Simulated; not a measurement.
## Formation energy and levels of the substitutional impurity Cs_B in BP (F-43m)

Charge states of Cs_B in BP (F-43m), set against the band edges. Model: a cell of 54 host atoms with 1 B taken out and 1 Cs put in.

Program: an electronic-structure code. Level of theory: place-levels on r2SCAN runs: charge-transition levels and formation energies with image-charge correction and potential alignment at the atomic sites; PAW set soft_1. Results are calculated unless marked as measured.

### 1. Set-up

The cell holds 54 atoms: 26 B, 27 P and 1 Cs. Its edges and angles: a = 9.623 Å, b = 9.623 Å, c = 9.623 Å, α = 60.0°, β = 60.0°, γ = 60.0°. It derives from BP (space group F-43m). Nearest the centre at fractional (0.667, 0.333, 0.667): Cs47 at 0.00 Å, P22 at 1.96 Å, P40 at 1.96 Å, P24 at 1.96 Å, P28 at 1.96 Å, B41 at 3.21 Å, B35 at 3.21 Å, B29 at 3.21 Å.

Known beforehand: the electronic dielectric constant, 9.31, and the static one, 9.42, computed on the host (DFPT, PBEsol, on the r2SCAN cell), and a cell off the functional's own equilibrium shifts the ionic part.

The cell's shortest repeat is 9.6 Å.

### 2. What was run first

A transition level is the Fermi level at which two charge states cost the same, so each charge needs its own total energy, at its own relaxed structure.

Random displacements of about 0.05 Å break the site symmetry at the start, so that the relaxation can reach a distorted minimum if there is one. Forces are taken on a 2×2×2 shifted mesh. The cell holds 2 electrons more than the neutral one, with a uniform background that keeps it neutral on the whole.

The sampling was tested on the host first: at the k-points planned (1x1x1 shifted 0.25 0.25 0.25) its energy lies 0.152 eV an atom from the dense-mesh value, so the final energies take a denser sampling.

One of the inputs; charge, spin and start change from state to state.

File qm2.relax/input.yaml:

```yaml
crystal:
  lattice:
    - [0.0, 6.80455623, 6.80455623]
    - [6.80455623, 0.0, 6.80455623]
    - [6.80455623, 6.80455623, 0.0]
  atoms:
    - { symbol: B, position: [0.0, 0.0, 0.0] }
    - { symbol: P, position: [0.25, 0.25, 0.25] }
[... 2 atom lines left out ...]
    - { symbol: B, position: [0.0, 0.0, 0.66666667] }
    - { symbol: P, position: [0.25, 0.25, 0.91666667] }
[... 2 atom lines left out ...]
    - { symbol: B, position: [0.0, 0.33333333, 0.33333333] }
    - { symbol: P, position: [0.25, 0.58333333, 0.58333333] }
    - { symbol: B, position: [0.0, 0.33333333, 0.66666667] }
[... 10 atom lines left out ...]
    - { symbol: P, position: [0.58333333, 0.25, 0.58333333] }
[... 1 atom line left out ...]
    - { symbol: P, position: [0.58333333, 0.25, 0.91666667] }
    - { symbol: B, position: [0.33333333, 0.33333333, 0.0] }
    - { symbol: P, position: [0.58333333, 0.58333333, 0.25] }
[... 1 atom line left out ...]
    - { symbol: P, position: [0.58333333, 0.58333333, 0.58333333] }
    - { symbol: B, position: [0.33333333, 0.33333333, 0.66666667] }
[... 5 atom lines left out ...]
    - { symbol: B, position: [0.33333333, 0.66666667, 0.66666667] }
[... 1 atom line left out ...]
    - { symbol: B, position: [0.66666667, 0.0, 0.0] }
[... 2 atom lines left out ...]
    - { symbol: P, position: [0.91666667, 0.25, 0.58333333] }
    - { symbol: B, position: [0.66666667, 0.0, 0.66666667] }
[... 1 atom line left out ...]
    - { symbol: B, position: [0.66666667, 0.33333333, 0.0] }
[... 1 atom line left out ...]
    - { symbol: B, position: [0.66666667, 0.33333333, 0.33333333] }
[... 1 atom line left out ...]
    - { symbol: Cs, position: [0.66666667, 0.33333333, 0.66666667] }
[... 3 atom lines left out ...]
    - { symbol: B, position: [0.66666667, 0.66666667, 0.33333333] }
[... 1 atom line left out ...]
    - { symbol: B, position: [0.66666667, 0.66666667, 0.66666667] }
    - { symbol: P, position: [0.91666667, 0.91666667, 0.91666667] }
  host:
    repeats: [3, 3, 3]
    atoms:
      - { symbol: B, position: [0.0, 0.0, 0.0] }
      - { symbol: P, position: [0.75, 0.75, 0.75] }
total_charge: -2
basis:
  ecutwfc: 500
  xc_grid: 2
hamiltonian:
  xc: r2scan
  pseudopotentials: { kind: paw, paw: { folder: soft_1 } }
kpoints:
  mp_grid: { grid: [2, 2, 2], shift: [0.5, 0.5, 0.5] }
scf:
  occupations: { method: fixed }
  max_iter: 80
output:
  forces: true
  charged_corrections:
    epsilon: 9.31
    static_epsilon: 9.42
    defect_position: [0.666667, 0.333333, 0.666667]
relax:
  f_tol: 0.02
  max_steps: 80
  random_displacement: { amplitude: 0.05, seed: 9073 }
checkpoint:
  write: "../qm2.relax.run"
  compress: false
  write_wavefunctions: true
  write_every: 100000
```

Command:

```console
dft run input.yaml --threads 4 --pin off --max-ram 7536MiB --backend cpu --events-out ev --progress --plain --runs-dir out
```

The run of this state that the levels use, under r2SCAN:

File qm2.point/input.yaml:

```yaml
crystal:
  checkpoint: "../qm2.relax.run"
  host: checkpoint
total_charge: -2
basis:
  ecutwfc: 500
  xc_grid: 2
hamiltonian:
  xc: r2scan
  pseudopotentials: { kind: paw, paw: { folder: soft_1 } }
kpoints:
  mp_grid: { grid: [2, 2, 2], shift: [0.5, 0.5, 0.5] }
scf:
  occupations: { method: fixed }
  max_iter: 80
output:
  forces: true
  eigenvalues: true
  charged_corrections:
    epsilon: 9.31
    static_epsilon: 9.42
    defect_position: [0.666667, 0.333333, 0.666667]
  eigenstates: { localisation: true }
  populations: true
  band_densities: [{ bands: [v1, v1] }, { bands: [c1, c1] }]
  write_density: true
  write_potential: true
  volumetric_format: npy
checkpoint:
  read: "../qm2.relax.run"
  write: "../qm2.point.run"
  compress: false
  write_wavefunctions: false
  write_every: 100000
```

Relaxations under r2SCAN at a 2×2×2 shifted mesh; times on 4 threads of Arm Neoverse V2, shared host:

```csv
charge,moment (μB),occupations,outcome,steps,largest displacement against the far atoms (Å),time
−2,0,fixed,converged,10,0.83,3.5 min
−1,1,fixed,converged,13,0.85,12 min
0,0,fixed,converged,15,0.86,4.9 min
0,2,fixed,converged,9,0.81,8.3 min
+1,1,fixed,converged,10,0.75,8.8 min
+1,3,fixed,converged,9,0.75,7.7 min
−2,2,fixed,converged,11,0.84,11 min
```

Single points under r2SCAN at a 2×2×2 shifted mesh; times on 4 threads of Arm Neoverse V2, shared host:

| charge | moment (μB) | occupations | outcome | time |
| --- | --- | --- | --- | --- |
| −2 | 0 | fixed | converged | 21 s |
| −1 | 1 | fixed | converged | 49 s |
| 0 | 0 | fixed | converged | 21 s |
| 0 | 2 | fixed | converged | 50 s |
| +1 | 1 | fixed | converged | 49 s |
| +1 | 3 | fixed | converged | 55 s |
| −2 | 2 | fixed | converged | 53 s |

Distances (Å) from Cs47 to the nearest atoms after relaxation with r2SCAN:

| charge | moment (μB) | 1. | 2. | 3. | 4. | 5. | 6. |
| --- | --- | --- | --- | --- | --- | --- | --- |
| −2 | 0 | P 2.78 | P 2.79 | P 2.79 | P 2.79 | B 3.24 | B 3.24 |
| −2 | 2 | P 2.73 | P 2.76 | P 2.77 | P 2.77 | B 3.19 | B 3.20 |
| −1 | 1 | P 2.74 | P 2.75 | P 2.75 | P 2.77 | B 3.20 | B 3.22 |
| 0 | 0 | P 2.71 | P 2.72 | P 2.73 | P 2.76 | B 3.19 | B 3.20 |
| 0 | 2 | P 2.72 | P 2.72 | P 2.72 | P 2.74 | B 3.21 | B 3.21 |
| +1 | 1 | P 2.69 | P 2.70 | P 2.70 | P 2.70 | B 3.22 | B 3.22 |
| +1 | 3 | P 2.70 | P 2.70 | P 2.70 | P 2.71 | B 3.21 | B 3.21 |

### 3. Placing the levels, r2SCAN

A charged cell interacts with its images and the background, and its potential has another zero than the host's. place-levels removes the first by a point-charge model, screened by the static dielectric constant since the ions have relaxed around the charge, and the second by comparing potentials at atoms far from the defect.

The host is a run of the defect-free crystal in the same cutoffs, grids and k-points, so that basis and sampling errors cancel in part in the differences. The host is run in a cell of 2 atoms on a matching mesh. Its band edges are searched through the zone by a band path, so the gap is smaller than, or equal to, that on the mesh. Chemical potentials are energies per atom of B (alpha-rhombohedral (B12)) and Cs (bcc), run with the same functional and cutoff.

File levels.point.yaml:

```yaml
host:
  run: host.point.run
states: [qm2.point.run, qm1_M1.point.run, q0.point.run, q0_M2.point.run, qp1_M1.point.run, qp1_M3.point.run, qm2_M2.point.run]
geometry_from:
  qm2.point.run: qm2.relax.run
  qm1_M1.point.run: qm1_M1.relax.run
  q0.point.run: q0.relax.run
  q0_M2.point.run: q0_M2.relax.run
  qp1_M1.point.run: qp1_M1.relax.run
  qp1_M3.point.run: qp1_M3.relax.run
  qm2_M2.point.run: qm2_M2.relax.run
  host.point.run: host.relax.run
chemical_potentials:
  B:
    energy: -156.554104
    dataset: <sha256 of the dataset>
  Cs:
    energy: -5686.056881
    dataset: "<sha256 of the dataset>"
epsilon: 9.31
static_epsilon: 9.42
vertical:
  - { from: qm1_M1.point.run, to: qm1_M1.point_neutral.run }
```

Command:

```console
dft place-levels levels.point.yaml -- --threads 4 --pin off --max-ram 7536MiB
```

Numbers of over 12 decimals in the logs are rounded to 6 here.

Output:

```text
[... repeated set-up lines and file paths are left out, and long positions are rounded to six places ...]
(+1/0) 0.563 eV above the valence edge, 0.844 eV under the conduction edge
(0/-1) 1.220 eV above the valence edge, 0.188 eV under the conduction edge
(-1/-2) 1.482 eV above the valence edge (+1.575 eV without the band-filling correction), in the conduction band
formation energy of charge +1: +11.434 eV with the Fermi level at the valence edge
formation energy of charge 0: +11.996 eV with the Fermi level at the valence edge
formation energy of charge -1: +13.216 eV with the Fermi level at the valence edge
formation energy of charge -2: +14.698 eV with the Fermi level at the valence edge
vertical -1 to 0: no energy, since no alignment is typed
  the change from vertical[0].from (qm1_M1.point.run) to vertical[0].to (qm1_M1.point_neutral.run): by its potential at epsilon 9.31 it stands at 0.543 0.171 0.540, with an rms radius of about 3.5 Å (2.0 2.2 2.0 Å across the planes of the cell's vectors); [...]
  edges by r2scan, gap 1.407 eV; the host is sampled to repeats of 19.25 Å
  the defect's cells are sampled to repeats of 19.25 Å, like sampling
  charge +1: -30277.8892 eV with its correction of +0.674 eV, at epsilon 9.42, aligned at sites: +0.4163 eV, mean over 19 atomic sites at or beyond 4.81 Å from the defect at [0.6667, 0.3333, 0.6667], with +0.000000 for the charge's moments and without [...]
  charge 0: +0.000 eV for its dipole among its images, +0.000 omitted
  charge -1: -30257.6479 eV with its correction of -0.301 eV, at epsilon 9.42, aligned at sites: +0.5585 eV, mean over 19 atomic sites at or beyond 4.81 Å from the defect at [0.6667, 0.3333, 0.6667], with +0.000000 for the charge's moments and without [...]
  charge -2: -30246.8431 eV with its correction of -0.238 eV, at epsilon 9.42, aligned at sites: +0.6338 eV, mean over 19 atomic sites at or beyond 4.81 Å from the defect at [0.6667, 0.3333, 0.6667], with +0.000000 for the charge's moments and without [...]
  charge +1: states[5] (qp1_M3.point.run) stands 0.161 eV higher, with a moment of 3.00 μB against 1.00
  charge 0: states[2] (q0.point.run) stands 0.171 eV higher, with a moment of 0.00 μB against 2.00
  charge -2: states[6] (qm2_M2.point.run) stands 0.810 eV higher, with a moment of 2.00 μB against 0.00
  of states[4] (qp1_M1.point.run): how wide its charge is, is not read beside other atoms or cores, and a band state would take no correction. [...]
  of states[3] (q0_M2.point.run): stability_check_not_made
  of states[1] (qm1_M1.point.run): it parts from the run at its places by a charge that spreads by about 2.2 Å along one vector (1.4 Å or more is wide), by its potential at epsilon 9.31, taken for that of held ions (one typed too small widens it), where the [...]
  of states[0] (qm2.point.run): how wide its charge is, is not read beside other atoms or cores, and a band state would take no correction. [...]
  of states[5] (qp1_M3.point.run): how wide its charge is, is not read beside other atoms or cores, and a band state would take no correction. [...]
  of states[2] (q0.point.run): band_overlap_at_count; of the run under geometry_from: band_overlap_at_count
  of states[6] (qm2_M2.point.run): how wide its charge is, is not read beside other atoms or cores, and a band state would take no correction. [...]
  of vertical[0].from (qm1_M1.point.run): band_overlap_at_count; stability_check_not_made; of the run under geometry_from: band_overlap_at_count; [...]
  of vertical[0].to (qm1_M1.point_neutral.run): band_overlap_at_count
```

Wall time 0.37 s (4 threads of Arm Neoverse V2, shared host).

Levels between the charges placed, in eV above the valence top:

```
        gap (eV)  (+1/0)  (0/−1)  (−1/−2)
r2SCAN      1.41    0.56    1.22     1.48
```

Corrections by state:

```
charge  moment (μB)  image terms and alignment (eV)  band filling (eV)  ε used  over the lowest of its charge, as the program ranks them, band filling apart (eV)
    +1          1.0                           0.674                  -    9.42                                                                              0.000
     0          2.0                           0.000                  -       -                                                                              0.000
    −1          1.0                          -0.301                  -    9.42                                                                              0.000
    −2          0.0                          -0.238             -0.094    9.42                                                                              0.000
    +1          3.0                           0.676                  -    9.42                                                                              0.161
     0          0.0                           0.000                  -       -                                                                              0.171
    −2          2.0                          -0.262                  -    9.42                                                                              0.810
```

The charged structures listed were also run neutral, and place-levels reads from each pair, by the potential or the spins, how wide the charge is by which they differ; that can be the carrier of either run.

| charge | rms radius (Å) | spread where it is widest against the cell (Å) | wide from (Å) | reading |
| --- | --- | --- | --- | --- |
| −1 | 3.5 | 2.16 | 1.36 | wide |

The neutral runs of these pairs need not share the spin of the lowest neutral state, and very wide values only mean spread over the cell.

From the program's caveats on the states, each cut to its opening words:

- charge +1 (1 μB), −2, +1 (3 μB), −2 (2 μB): how wide its charge is, is not read beside other atoms or cores, and a band state would take no correction
- charge +1 (1 μB): its alignment with the host at atomic sites is doubtful: the mean over the far sites moves by -0.1335 eV from their farther parts to their nearer, more than [...]
- charge +1 (1 μB), −1 (1 μB), 0, −2 (2 μB): filled levels lie above empty ones at the fixed electron count
- charge +1 (1 μB), 0 (2 μB), −1 (1 μB), +1 (3 μB), −2 (2 μB): flagged: stability check not made
- charge −1 (1 μB): it parts from the run at its places by a charge that spreads by about 2.2 Å along one vector (1.4 Å or more is wide), by its potential at epsilon 9.31, taken [...]
- charge −1 (1 μB): its alignment with the host at atomic sites is doubtful: the mean over the far sites moves by +0.0894 eV from their farther parts to their nearer, more than [...]
- charge −2: a band-filling correction moves a carrier to the host's band edge, which changes its energy by -0.094 eV
- charge −2: its alignment with the host at atomic sites is doubtful: the mean over the far sites moves by +0.1983 eV from their farther parts to their nearer, more than [...]
- charge +1 (3 μB): its alignment with the host at atomic sites is doubtful: the mean over the far sites moves by -0.1165 eV from their farther parts to their nearer, more than [...]
- charge −2 (2 μB): its alignment with the host at atomic sites is doubtful: the mean over the far sites moves by +0.0798 eV from their farther parts to their nearer, more than [...]
- charge −2 (2 μB): its moments are held at its close (magnetization.spin_locking), by a field of 0.452 eV a Bohr magneton, and its energy and levels are of the state that this [...]

The host's formation energy from the elements is -0.484 eV per atom; it sets how far the chemical potentials can move.

Limit set by the element alone; other compounds of these elements are not counted. Chemical potentials from the elements' reference states: B 0.00 eV, P -0.97 eV, Cs 0.00 eV. Formation energies (B-rich), with the Fermi level at the valence top and at the conduction bottom (gap 1.41 eV):

```
charge  at valence top (eV)  at conduction bottom (eV)  correction included (eV)
    +1                11.43                      12.84                      0.67
     0                12.00                      12.00                      0.00
    −1                13.22                      11.81                     -0.30
    −2                14.70                      11.88                     -0.33
```

```json
{"Fermi level (eV)": "0.00", "lowest formation energy (eV)": "11.43"}
{"Fermi level (eV)": "0.13", "lowest formation energy (eV)": "11.56"}
{"Fermi level (eV)": "0.26", "lowest formation energy (eV)": "11.69"}
{"Fermi level (eV)": "0.38", "lowest formation energy (eV)": "11.82"}
{"Fermi level (eV)": "0.51", "lowest formation energy (eV)": "11.94"}
{"Fermi level (eV)": "0.64", "lowest formation energy (eV)": "12.00"}
{"Fermi level (eV)": "0.77", "lowest formation energy (eV)": "12.00"}
{"Fermi level (eV)": "0.90", "lowest formation energy (eV)": "12.00"}
{"Fermi level (eV)": "1.02", "lowest formation energy (eV)": "12.00"}
{"Fermi level (eV)": "1.15", "lowest formation energy (eV)": "12.00"}
{"Fermi level (eV)": "1.28", "lowest formation energy (eV)": "11.94"}
{"Fermi level (eV)": "1.41", "lowest formation energy (eV)": "11.81"}
```

Limit set by the element alone; other compounds of these elements are not counted. Chemical potentials from the elements' reference states: P 0.00 eV, B -0.97 eV, Cs 0.00 eV. Formation energy by charge state (P-rich; gap 1.41 eV):

```csv
charge,at valence top (eV),at conduction bottom (eV),correction included (eV)
+1,10.47,11.87,0.67
0,11.03,11.03,0.00
−1,12.25,10.84,-0.30
−2,13.73,10.92,-0.33
```

```csv
Fermi level (eV),lowest formation energy (eV)
0.00,10.47
0.13,10.59
0.26,10.72
0.38,10.85
0.51,10.98
0.64,11.03
0.77,11.03
0.90,11.03
1.02,11.03
1.15,11.03
1.28,10.97
1.41,10.84
```

### 4. Results

| Item | Value |
| --- | --- |
| gap of the host | 1.41 eV (r2SCAN) |
| level (plus 1/0) | 0.56 eV above the valence top |
| level (0/minus 1) | 1.22 eV above the valence top |
| level (minus 1/minus 2) | 1.48 eV above the valence top, past the conduction bottom (1.58 eV above the valence top without the band-filling term) |
| lowest of the charges placed, just above the valence top (0.02 eV) | +1 |
| lowest of the charges placed, just below the conduction bottom (0.02 eV) | −1 |
| lowest formation energy at mid-gap of the charges run, B-rich | 12.00 eV |
| lowest formation energy at mid-gap of the charges run, P-rich | 11.03 eV |

**Reading.** Of the charges placed (−2, −1, 0 and +1), the lowest changes at 0.56 eV (+1/0) and 1.22 eV (0/−1) above the valence top, in a gap of 1.41 eV. (+1/0) and (0/−1) lie nearer to a band edge than the share of the finite-size correction in them (0.67 and 0.30 eV), and that correction holds for a localised charge alone. Charges above +1 were not placed, so these runs say nothing of levels that involve them. States placed: +1 at 1 μB and 3 μB; 0 at 2 μB and 0 μB; −1 at 1 μB; −2 at 0 μB and 2 μB. Other spin states or structures, where not listed, weren't placed. The program finds carriers beyond a band edge of the host and adds a band-filling term at charge −2 (-0.09 eV); steps to such a charge show no bound level, and a defect level inside a band would be read the same way. Cs is taken at its element; compounds, which aren't counted here, bound the chemical potentials and would shift these formation energies. The program doubts the alignment of potentials for at least one state, a sign that the cell is small. Limits: r2SCAN makes the gap too small and tends to spread out bound carriers; spin–orbit coupling, which can matter with heavy atoms, is left out.

[Logs are printed without paths, hosts, clocks, repeated set-up lines and the standing remarks that a program may print on its own settings, such as how far it seeks lower states.]

[Hosts, paths, dates, database ids (printed as entryN), source tags and the programs' standing remarks are cut or masked in the printed files.]

[Where a table of states has a column of steps, it counts the stored structures, which are thinned; the runs took as many ionic steps or more.]

[A defect's name tells the site on which it was built; relaxed atoms can leave that site.]

[For some hosts the program warned that the k-mesh of the response run may be too coarse for force constants and the static dielectric constant; such warnings are not shown here.]
